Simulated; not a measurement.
# The hydrogen on a lattice site H_C in SiC (F-43m) at charge +3

How does the lattice of SiC (F-43m) respond to H_C at charge +3, and which states lie at the filling edge? The model is a cell of 54 host atoms with 1 C taken out and 1 H put in.

Main program and level: unnamed code; plane-wave PAW DFT, r2SCAN; relaxation and single points of a defect supercell at fixed charge in a uniform background.

## 1. Set-up

The cell holds 54 atoms: 27 Si, 26 C and 1 H. Its edges and angles: a = 9.242 Å, b = 9.242 Å, c = 9.242 Å, α = 60.0°, β = 60.0°, γ = 60.0°. It derives from SiC (space group F-43m). Nearest the centre at fractional (0.417, 0.417, 0.417): H28 at 0.00 Å, Si45 at 1.89 Å, Si33 at 1.89 Å, Si29 at 1.89 Å, Si27 at 1.89 Å, C34 at 3.08 Å, C30 at 3.08 Å, C46 at 3.08 Å. The cell carries charge +3.

The host's dielectric constants go in as inputs: 7.01 for the electrons alone, 10.34 with the ions, computed on the host (DFPT, PBEsol, on the LDA cell), and a cell off the functional's own equilibrium shifts the ionic part.

The cell's shortest repeat is 9.2 Å.

## 2. Geometry, r2SCAN

Random displacements of about 0.05 Å break the site symmetry at the start, so that the relaxation can reach a distorted minimum if there is one. Forces are taken on a 2×2×2 shifted mesh. The cell holds 3 electrons fewer than the neutral one, with a uniform background that keeps it neutral on the whole.

The input, qp3.relax/input.yaml:

```yaml
crystal:
  lattice:
    - [0.0, 6.53484224, 6.53484224]
    - [6.53484224, 0.0, 6.53484224]
    - [6.53484224, 6.53484224, 0.0]
  atoms:
    - { symbol: Si, position: [0.0, 0.0, 0.0] }
    - { symbol: C, position: [0.08333333, 0.08333333, 0.08333333] }
    - { symbol: Si, position: [0.0, 0.0, 0.33333333] }
    - { symbol: C, position: [0.08333333, 0.08333333, 0.41666667] }
    - { symbol: Si, position: [0.0, 0.0, 0.66666667] }
    - { symbol: C, position: [0.08333333, 0.08333333, 0.75] }
    - { symbol: Si, position: [0.0, 0.33333333, 0.0] }
    - { symbol: C, position: [0.08333333, 0.41666667, 0.08333333] }
    - { symbol: Si, position: [0.0, 0.33333333, 0.33333333] }
    - { symbol: C, position: [0.08333333, 0.41666667, 0.41666667] }
    - { symbol: Si, position: [0.0, 0.33333333, 0.66666667] }
    - { symbol: C, position: [0.08333333, 0.41666667, 0.75] }
    - { symbol: Si, position: [0.0, 0.66666667, 0.0] }
    - { symbol: C, position: [0.08333333, 0.75, 0.08333333] }
    - { symbol: Si, position: [0.0, 0.66666667, 0.33333333] }
    - { symbol: C, position: [0.08333333, 0.75, 0.41666667] }
    - { symbol: Si, position: [0.0, 0.66666667, 0.66666667] }
    - { symbol: C, position: [0.08333333, 0.75, 0.75] }
    - { symbol: Si, position: [0.33333333, 0.0, 0.0] }
    - { symbol: C, position: [0.41666667, 0.08333333, 0.08333333] }
    - { symbol: Si, position: [0.33333333, 0.0, 0.33333333] }
    - { symbol: C, position: [0.41666667, 0.08333333, 0.41666667] }
    - { symbol: Si, position: [0.33333333, 0.0, 0.66666667] }
    - { symbol: C, position: [0.41666667, 0.08333333, 0.75] }
    - { symbol: Si, position: [0.33333333, 0.33333333, 0.0] }
    - { symbol: C, position: [0.41666667, 0.41666667, 0.08333333] }
    - { symbol: Si, position: [0.33333333, 0.33333333, 0.33333333] }
    - { symbol: H, position: [0.41666667, 0.41666667, 0.41666667] }
    - { symbol: Si, position: [0.33333333, 0.33333333, 0.66666667] }
    - { symbol: C, position: [0.41666667, 0.41666667, 0.75] }
    - { symbol: Si, position: [0.33333333, 0.66666667, 0.0] }
    - { symbol: C, position: [0.41666667, 0.75, 0.08333333] }
    - { symbol: Si, position: [0.33333333, 0.66666667, 0.33333333] }
    - { symbol: C, position: [0.41666667, 0.75, 0.41666667] }
    - { symbol: Si, position: [0.33333333, 0.66666667, 0.66666667] }
    - { symbol: C, position: [0.41666667, 0.75, 0.75] }
    - { symbol: Si, position: [0.66666667, 0.0, 0.0] }
    - { symbol: C, position: [0.75, 0.08333333, 0.08333333] }
    - { symbol: Si, position: [0.66666667, 0.0, 0.33333333] }
    - { symbol: C, position: [0.75, 0.08333333, 0.41666667] }
    - { symbol: Si, position: [0.66666667, 0.0, 0.66666667] }
    - { symbol: C, position: [0.75, 0.08333333, 0.75] }
    - { symbol: Si, position: [0.66666667, 0.33333333, 0.0] }
    - { symbol: C, position: [0.75, 0.41666667, 0.08333333] }
    - { symbol: Si, position: [0.66666667, 0.33333333, 0.33333333] }
    - { symbol: C, position: [0.75, 0.41666667, 0.41666667] }
    - { symbol: Si, position: [0.66666667, 0.33333333, 0.66666667] }
    - { symbol: C, position: [0.75, 0.41666667, 0.75] }
    - { symbol: Si, position: [0.66666667, 0.66666667, 0.0] }
    - { symbol: C, position: [0.75, 0.75, 0.08333333] }
    - { symbol: Si, position: [0.66666667, 0.66666667, 0.33333333] }
    - { symbol: C, position: [0.75, 0.75, 0.41666667] }
    - { symbol: Si, position: [0.66666667, 0.66666667, 0.66666667] }
    - { symbol: C, position: [0.75, 0.75, 0.75] }
  host:
    repeats: [3, 3, 3]
    atoms:
      - { symbol: Si, position: [0.0, 0.0, 0.0] }
      - { symbol: C, position: [0.25, 0.25, 0.25] }
total_charge: 3
basis:
  ecutwfc: 500
  xc_grid: 2
hamiltonian:
  xc: r2scan
kpoints:
  mp_grid: { grid: [2, 2, 2], shift: [0.5, 0.5, 0.5] }
scf:
  occupations: { method: fixed }
  max_iter: 80
output:
  forces: true
  charged_corrections:
    epsilon: 7.01
    static_epsilon: 10.34
    defect_position: [0.416667, 0.416667, 0.416667]
relax:
  f_tol: 0.02
  max_steps: 80
  random_displacement: { amplitude: 0.05, seed: 8313 }
checkpoint:
  write: "../qp3.relax.run"
  compress: false
  write_wavefunctions: true
  write_every: 100000
```

The run is started by

```sh
> dft run input.yaml --threads 4 --pin off --max-ram 7536MiB --backend cpu --events-out ev --progress --plain --runs-dir out
```

Numbers of over 12 decimals in the logs are rounded to 6 here.

Output:

```text
[... repeated set-up lines and file paths are left out, and long positions are rounded to six places ...]
Engine: dft, aarch64-unknown-linux-gnu
Pseudopotentials: kind: paw
Pseudopotential: Si, paw, valence charge 4, recommended cutoff 500 eV (meta_gga), Si.paw
Pseudopotential: C, paw, valence charge 4, recommended cutoff 500 eV (meta_gga), C.paw
Pseudopotential: H, paw, valence charge 1, recommended cutoff 500 eV (meta_gga), H.paw
Functional definition: r2SCAN
  parameter k0 = 0.174
  parameter k1 = 0.065
  parameter a1 = 4.9479
  exchange = r2scan_x(k0 = k0, k1 = k1, a1 = a1)
  correlation = r2scan_c
Crystal: 54 atoms, lattice volume = 558.130 Å³
Basis set: ecut = 500 eV, 14163 PW (Γ), exchange–correlation on 144×144×144 points (8 copies of the dense FFT grid, shifted against one another)
Bands: 159, of which v1, the nominal top of the filled ones, is band 105 counted from 1 (104 counted from 0)
Symmetry: 1 space group operations
k-points: 4 of 8 (time reversal used)
Non-local potential: Si, projectors of the file, l = 0: 2, l = 1: 2, l = 2: 2
Non-local potential: C, projectors of the file, l = 0: 2, l = 1: 2, l = 2: 1
Non-local potential: H, projectors of the file, l = 0: 2, l = 1: 1
PAW form: soft (Blöchl's): semilocal exchange-correlation on the pseudo side does not see the compensation charge
PAW frozen core: Si, regenerated for the run's functional (the file was generated under x = pbe(κ = 0.804, μ = 0.219515), c = pbe(β = 0.066725))
PAW frozen core: C, regenerated for the run's functional (the file was generated under x = pbe(κ = 0.804, μ = 0.219515), c = pbe(β = 0.066725))
PAW one-centre angular grid: Si, 302 points (default); XC on 160 Gauss nodes
PAW one-centre angular grid: C, 302 points (default); XC on 239 of its mesh's 2573 points in the sphere
PAW one-centre angular grid: H, 302 points (default); XC on 160 Gauss nodes
Initial density: superposition of atomic densities (neutral atoms scaled as one to the charged cell's electrons: chi_scale 0, normalization atom), corrected by the library's trained network
Initial wavefunctions: pseudopotential atomic-orbital guess
Functional: x = r2scan, c = r2scan; τ floored in thin density (d = 2e-4 eV/Å³)
SCF iter   1: F=—  HF=-23854.143508 eV  |F-HF|=—  |Δ(HF+E_count)|=         —  Δρ=1.87e-2  dr2=8.95e0  dr2_τ=5.36e0  ethr=1.77e-3  ⟨swp⟩=4.0  Hψ=2241  notcnv=0  defer=204
preconditioner: auto → Resta (q_TF=auto, 2.318 Å⁻¹)  ε∞=4.2  [insulator: Δε(μ)=1.325 eV  Ē_g=12.659 eV  n_scr=112 (ndim 8)  ℏωp=22.8 eV  f_vac=0.000  ε∞_Penn≈4.2]
SCF iter   2: F=—  HF=-23853.255871 eV  |F-HF|=—  |Δ(HF+E_count)|=   8.88e-1  Δρ=8.43e-3  dr2=9.75e-1  dr2_τ=2.84e-2  ethr=1.77e-3  ⟨swp⟩=3.5  Hψ=984  notcnv=0  defer=205
SCF iter   3: F=—  HF=-23853.084923 eV  |F-HF|=—  |Δ(HF+E_count)|=   1.71e-1  Δρ=3.35e-3  dr2=5.78e-2  dr2_τ=2.36e-3  ethr=4.64e-4  ⟨swp⟩=3.0  Hψ=778  notcnv=0  defer=207
SCF iter   4: F=—  HF=-23853.083529 eV  |F-HF|=—  |Δ(HF+E_count)|=   1.39e-3  Δρ=9.00e-4  dr2=1.10e-2  dr2_τ=3.77e-4  ethr=2.75e-5  ⟨swp⟩=3.0  Hψ=769  notcnv=0  defer=208
SCF iter   5: F=—  HF=-23853.082483 eV  |F-HF|=—  |Δ(HF+E_count)|=   1.05e-3  Δρ=2.16e-4  dr2=2.31e-4  dr2_τ=1.81e-5  ethr=5.24e-6  ⟨swp⟩=2.8  Hψ=826  notcnv=0  defer=208
SCF iter   6: F=—  HF=-23853.082383 eV  |F-HF|=—  |Δ(HF+E_count)|=   9.94e-5  Δρ=6.47e-5  dr2=4.50e-5  dr2_τ=2.23e-6  ethr=1.10e-7  ⟨swp⟩=2.0  Hψ=1056  notcnv=0  defer=208
SCF iter   7: F=-23853.082380 eV  HF=-23853.082381 eV  |F-HF|=3.31e-7  |Δ(HF+E_count)|=   2.91e-6  Δρ=1.59e-5  dr2=1.71e-6  dr2_τ=2.20e-7  ethr=4.76e-9  ⟨swp⟩=4.0  Hψ=1814  notcnv=0
SCF 1 converged in 7 iterations: F = -23853.082380 eV  dr2 = 1.71e-6
  greatest PAW one-centre occupation: 0.666 electrons in one spin orbital (limit 2), on the C atom at site 15 (counted from 0), in its partial waves of l = 0
relax step   1: F+E_penalty+E_count = -23853.08238023 eV  Δ(F+E_penalty+E_count) = +0.000e0 eV  max|allowed force component| = 3.159e0 eV/Å  Δτ_max = 0.0000 Å  (7 SCF iters, dr2 threshold 1.00e-5 eV, accepted)
[... the SCF cycles and remarks between the steps are left out from here to the last step ...]
relax step   2: F+E_penalty+E_count = -23856.37464716 eV  Δ(F+E_penalty+E_count) = -3.292e0 eV  max|allowed force component| = 1.593e0 eV/Å  Δτ_max = 0.1973 Å  (6 SCF iters, dr2 threshold 1.00e-4 eV, accepted)
relax step   3: F+E_penalty+E_count = -23857.19545178 eV  Δ(F+E_penalty+E_count) = -8.208e-1 eV  max|allowed force component| = 4.546e-1 eV/Å  Δτ_max = 0.1065 Å  (5 SCF iters, dr2 threshold 1.00e-4 eV, accepted)
relax step   4: F+E_penalty+E_count = -23857.24123095 eV  Δ(F+E_penalty+E_count) = -4.578e-2 eV  max|allowed force component| = 7.445e-2 eV/Å  Δτ_max = 0.0358 Å  (4 SCF iters, dr2 threshold 1.68e-5 eV, accepted)
relax step   5: F+E_penalty+E_count = -23857.24361714 eV  Δ(F+E_penalty+E_count) = -2.386e-3 eV  max|allowed force component| = 2.115e-2 eV/Å  Δτ_max = 0.0164 Å  (5 SCF iters, accepted)
relax step   6: F+E_penalty+E_count = -23857.24387760 eV  Δ(F+E_penalty+E_count) = -2.605e-4 eV  max|allowed force component| = 2.070e-2 eV/Å  Δτ_max = 0.0054 Å  (4 SCF iters, accepted)
relax step   7: F+E_penalty+E_count = -23857.24443434 eV  Δ(F+E_penalty+E_count) = -5.567e-4 eV  max|allowed force component| = 4.169e-2 eV/Å  Δτ_max = 0.0223 Å  (5 SCF iters, accepted)
relax step   8: F+E_penalty+E_count = -23857.24627728 eV  Δ(F+E_penalty+E_count) = -1.843e-3 eV  max|allowed force component| = 1.810e-1 eV/Å  Δτ_max = 0.1951 Å  (6 SCF iters, dr2 threshold 1.67e-6 eV, accepted)
relax step   9: F+E_penalty+E_count = -23857.25096511 eV  Δ(F+E_penalty+E_count) = -4.688e-3 eV  max|allowed force component| = 8.661e-2 eV/Å  Δτ_max = 0.0723 Å  (4 SCF iters, dr2 threshold 3.27e-5 eV, accepted)
relax step  10: F+E_penalty+E_count = -23857.25717365 eV  Δ(F+E_penalty+E_count) = -6.209e-3 eV  max|allowed force component| = 1.677e-2 eV/Å  Δτ_max = 0.0741 Å  (5 SCF iters, dr2 threshold 1.72e-6 eV, accepted)
iter 1 solved again at ethr=3.14e-10 eV; its pass at ethr=3.10e-3 eV (dr2=6.59e-7 eV) is discarded
SCF iter   1: F=—  HF=-23857.257174 eV  |F-HF|=—  |Δ(HF+E_count)|=         —  Δρ=1.06e-5  dr2=6.58e-7  dr2_τ=7.25e-8  ethr=3.14e-10  ⟨swp⟩=1.0  Hψ=1504  notcnv=0  defer=198
SCF iter   2: F=—  HF=-23857.257174 eV  |F-HF|=—  |Δ(HF+E_count)|=   9.42e-8  Δρ=5.59e-6  dr2=1.61e-7  dr2_τ=6.47e-9  ethr=3.13e-10  ⟨swp⟩=2.0  Hψ=762  notcnv=0  defer=198
SCF iter   3: F=-23857.257174 eV  HF=-23857.257174 eV  |F-HF|=1.64e-8  |Δ(HF+E_count)|=   1.29e-7  Δρ=1.97e-6  dr2=2.24e-8  dr2_τ=1.56e-9  ethr=4.76e-11  ⟨swp⟩=4.0  Hψ=1750  notcnv=0
SCF 11 converged in 3 iterations: F = -23857.257174 eV  dr2 = 2.24e-8
relax step  11: F+E_penalty+E_count = -23857.25717386 eV  Δ(F+E_penalty+E_count) = -2.107e-7 eV  max|allowed force component| = 1.681e-2 eV/Å  Δτ_max = 0.0000 Å  (3 SCF iters, accepted)
NSCF: frozen V_eff on 4 k-points
the band table was solved once a step of the walk had ended and its energy, with any forces and stress, was formed, with the checks that follow a solve (3760 applications of the Hamiltonian). They found nothing against the state; [...]
iter 1 solved again at ethr=1.07e-11 eV; its pass at ethr=3.10e-3 eV (dr2=2.25e-8 eV) is discarded
SCF iter   1: F=—  HF=-23857.257174 eV  |F-HF|=—  |Δ(HF+E_count)|=         —  Δρ=1.97e-6  dr2=2.24e-8  dr2_τ=1.56e-9  ethr=1.07e-11  ⟨swp⟩=1.0  Hψ=1768  notcnv=0
SCF iter   2: F=-23857.257174 eV  HF=-23857.257174 eV  |F-HF|=7.87e-9  |Δ(HF+E_count)|=   1.13e-8  Δρ=1.28e-6  dr2=9.47e-9  dr2_τ=1.16e-10  ethr=1.07e-11  ⟨swp⟩=3.0  Hψ=1384  notcnv=0
SCF 12 converged in 2 iterations: F = -23857.257174 eV  dr2 = 9.47e-9
NSCF: frozen V_eff on 4 k-points
the band table was solved once a step of the walk had ended and its energy, with any forces and stress, was formed, with the checks that follow a solve (2310 applications of the Hamiltonian). They found nothing against the state; [...]
SCF converged after 2 iterations
Free energy (F): -23857.257174 eV
Harris-Foulkes:  -23857.257174 eV  (|F-HF|=7.87e-9)
Internal energy: -23857.257174 eV  (E = F + TS)
E sigma→0 (E₀):  -23857.257174 eV
Fermi energy:    9.053414 eV
--- Per-component energies (eV) ---
  E_band       = 633.793807
  E_kinetic    = 3541.229462
  E_local      = -2899.225325  (includes V_loc(G=0)·N_el)
  E_nonlocal   = 1325.956770
  E_hartree    = 930.152719
  E_xc         = -2663.721122
  E_vxc        = -3102.024161  (∫ρ·V_xc dr)
  E_paw        = -16644.607640  (= ΣΔE_a)
  E_vpaw       = -237.745173  (= ΣTr[D̂ρ^β])
  E_aug_tail   = -0.000178  (compensation charges beyond the density's cutoff)
  E_vtau       = 145.297266  (kinetic-family band-sum trace: ∫τ·v_τ [+ j·A + Jᵃ·Aᵃ] dr)
  E_ewald      = -7444.334051
  E_core_change = -2.707808  (= ΣΔE_core)
  E_smearing   = -0.000000  (= −TS)
  E_closure    = 0.000000  (closes the sum)
  E_deformation_potential = 53.780617  (in the stress; not in F)
  Σ components = -23857.257174   (vs F -23857.257174, Δ=0.00e0)
--- Forces (eV/Å), atoms counted from 1 ---
  atom   1  Si     0.00060897     0.00514431    -0.00293685
  atom   2  C     -0.00254048    -0.00076262    -0.00057023
  [... 24 atoms left out ...]
  atom  27  Si     0.00938490     0.00603373     0.00942637
  atom  28  H     -0.00930930    -0.00969371    -0.00516624
  atom  29  Si     0.00043328    -0.00204607    -0.00564108
  atom  30  C      0.00388995     0.00756912     0.00095086
  [... 2 atoms left out ...]
  atom  33  Si    -0.00172667    -0.00473244    -0.00190621
  atom  34  C      0.00754152     0.00216811     0.00628788
  [... 5 atoms left out ...]
  atom  40  C     -0.00166595     0.00717204    -0.00264947
  [... 3 atoms left out ...]
  atom  44  C     -0.00099037    -0.00179061     0.00263364
  atom  45  Si    -0.00220363    -0.00362680    -0.00289765
  atom  46  C      0.00076692     0.00856753     0.00383748
  [... 8 atoms left out ...]
  max |Σ_I F_I| component: 1.75e-3 eV/Å
--- Charged-cell corrections in eV (Makov–Payne, q = +3.000 e, ε = 10.340) ---
  F (periodic)     = -23857.257174  (uncorrected; the corrections below are reported, never added to it)
  E_corr1          = +2.198391  (monopole, q²α_M/2εL)
  F Makov-Payne    = -23855.058783  (F + E_corr1; no measured alignment; for a localised charge, not one spread in a band: unchecked)
  no potential alignment in this run, which stands beside a crystal: run the host's input off dft write-host-input, and read the two finished runs by dft place-levels (neither reads a slab, a wire or a sheet, whose cell leaves a vacuum)
--- Band table (eV) ---
  k-point 0: bands = ["-6.7635", "-5.6872", "-5.1172", "-5.1162", [... 151 left out ...] "17.8162", "17.8170", "17.9548", "17.9563"]
  k-point 1: bands = ["-6.4116", "-6.0381", "-5.6578", "-5.4173", [... 151 left out ...] "17.7674", "17.7830", "17.9016", "17.9995"]
  [... further k-points left out ...]
--- Relaxed structure (11 steps of the walk, 11 accepted, 0 SCFs on fresh bases) ---
  F+E_penalty+E_count = -23857.25717386 eV   max|allowed force component| = 1.681e-2 eV/Å
  atoms:
    - { symbol: Si, position: [0.000290, -0.001461, 3.7811353530257485e-5] }
    - { symbol: C, position: [0.084084, 0.082300, 0.083827] }
    [... 24 atoms left out ...]
    - { symbol: Si, position: [0.326982, 0.325200, 0.326887] }
    - { symbol: H, position: [0.406339, 0.404684, 0.407383] }
    - { symbol: Si, position: [0.321511, 0.319780, 0.704334] }
    - { symbol: C, position: [0.418835, 0.417075, 0.748271] }
    [... 2 atoms left out ...]
    - { symbol: Si, position: [0.321419, 0.703160, 0.321191] }
    - { symbol: C, position: [0.418863, 0.746741, 0.418596] }
    [... 5 atoms left out ...]
    - { symbol: C, position: [0.749009, 0.081449, 0.418565] }
    [... 3 atoms left out ...]
    - { symbol: C, position: [0.749067, 0.417071, 0.082917] }
    - { symbol: Si, position: [0.705033, 0.319650, 0.321133] }
    - { symbol: C, position: [0.748569, 0.417082, 0.418575] }
    [... 8 atoms left out ...]
```

Wall time 3.4 min (4 threads of Arm Neoverse V1, shared host); peak memory 2.7 GiB; 13 min of CPU time.

Step by step:

```
step  energy less that of the first step (eV)  largest force component (eV/Å)
   1                                   0.0000                          3.1590
   2                                  -3.2923                          1.5930
   3                                  -4.1131                          0.4546
   4                                  -4.1589                          0.0745
   5                                  -4.1612                          0.0211
   6                                  -4.1615                          0.0207
   7                                  -4.1621                          0.0417
   8                                  -4.1639                          0.1810
   9                                  -4.1686                          0.0866
  10                                  -4.1748                          0.0168
  11                                  -4.1748                          0.0168
```

The atoms that moved most (Å, from the sites as typed, ahead of the random displacement, the mean shift of all atoms taken out):

```
atom      dx      dy      dz  length
Si45  -0.166   0.163   0.163   0.284
Si33   0.163  -0.165   0.163   0.283
Si29   0.161   0.161  -0.164   0.280
 H28  -0.135  -0.136  -0.144   0.240
Si27  -0.092  -0.092  -0.093   0.159
Si49   0.005   0.005   0.029   0.030
Si17   0.028   0.005   0.005   0.029
Si41   0.005   0.028   0.005   0.029
```

The largest force component ends at 0.0168 eV/Å, within the tolerance of 0.02 eV/Å. The energy fell by 4.17 eV, counted from the randomly displaced start.

Neighbours of H28 at the end:

```
atom  distance (Å)
Si27         1.806
Si29         2.252
Si33         2.263
Si45         2.265
 C10         2.876
 C22         2.876
 C26         2.881
 C12         3.079
 C24         3.080
 C16         3.085
 C40         3.086
 C32         3.091
 C44         3.092
```

[end of part 1 of 2]

[Logs are printed without paths, hosts, clocks, repeated set-up lines and the standing remarks that a program may print on its own settings, such as how far it seeks lower states.]

[Hosts, paths, dates, database ids (printed as entryN), source tags and the programs' standing remarks are cut or masked in the printed files.]

[A defect's name tells the site on which it was built; relaxed atoms can leave that site.]

[For some hosts the program warned that the k-mesh of the response run may be too coarse for force constants and the static dielectric constant; such warnings are not shown here.]
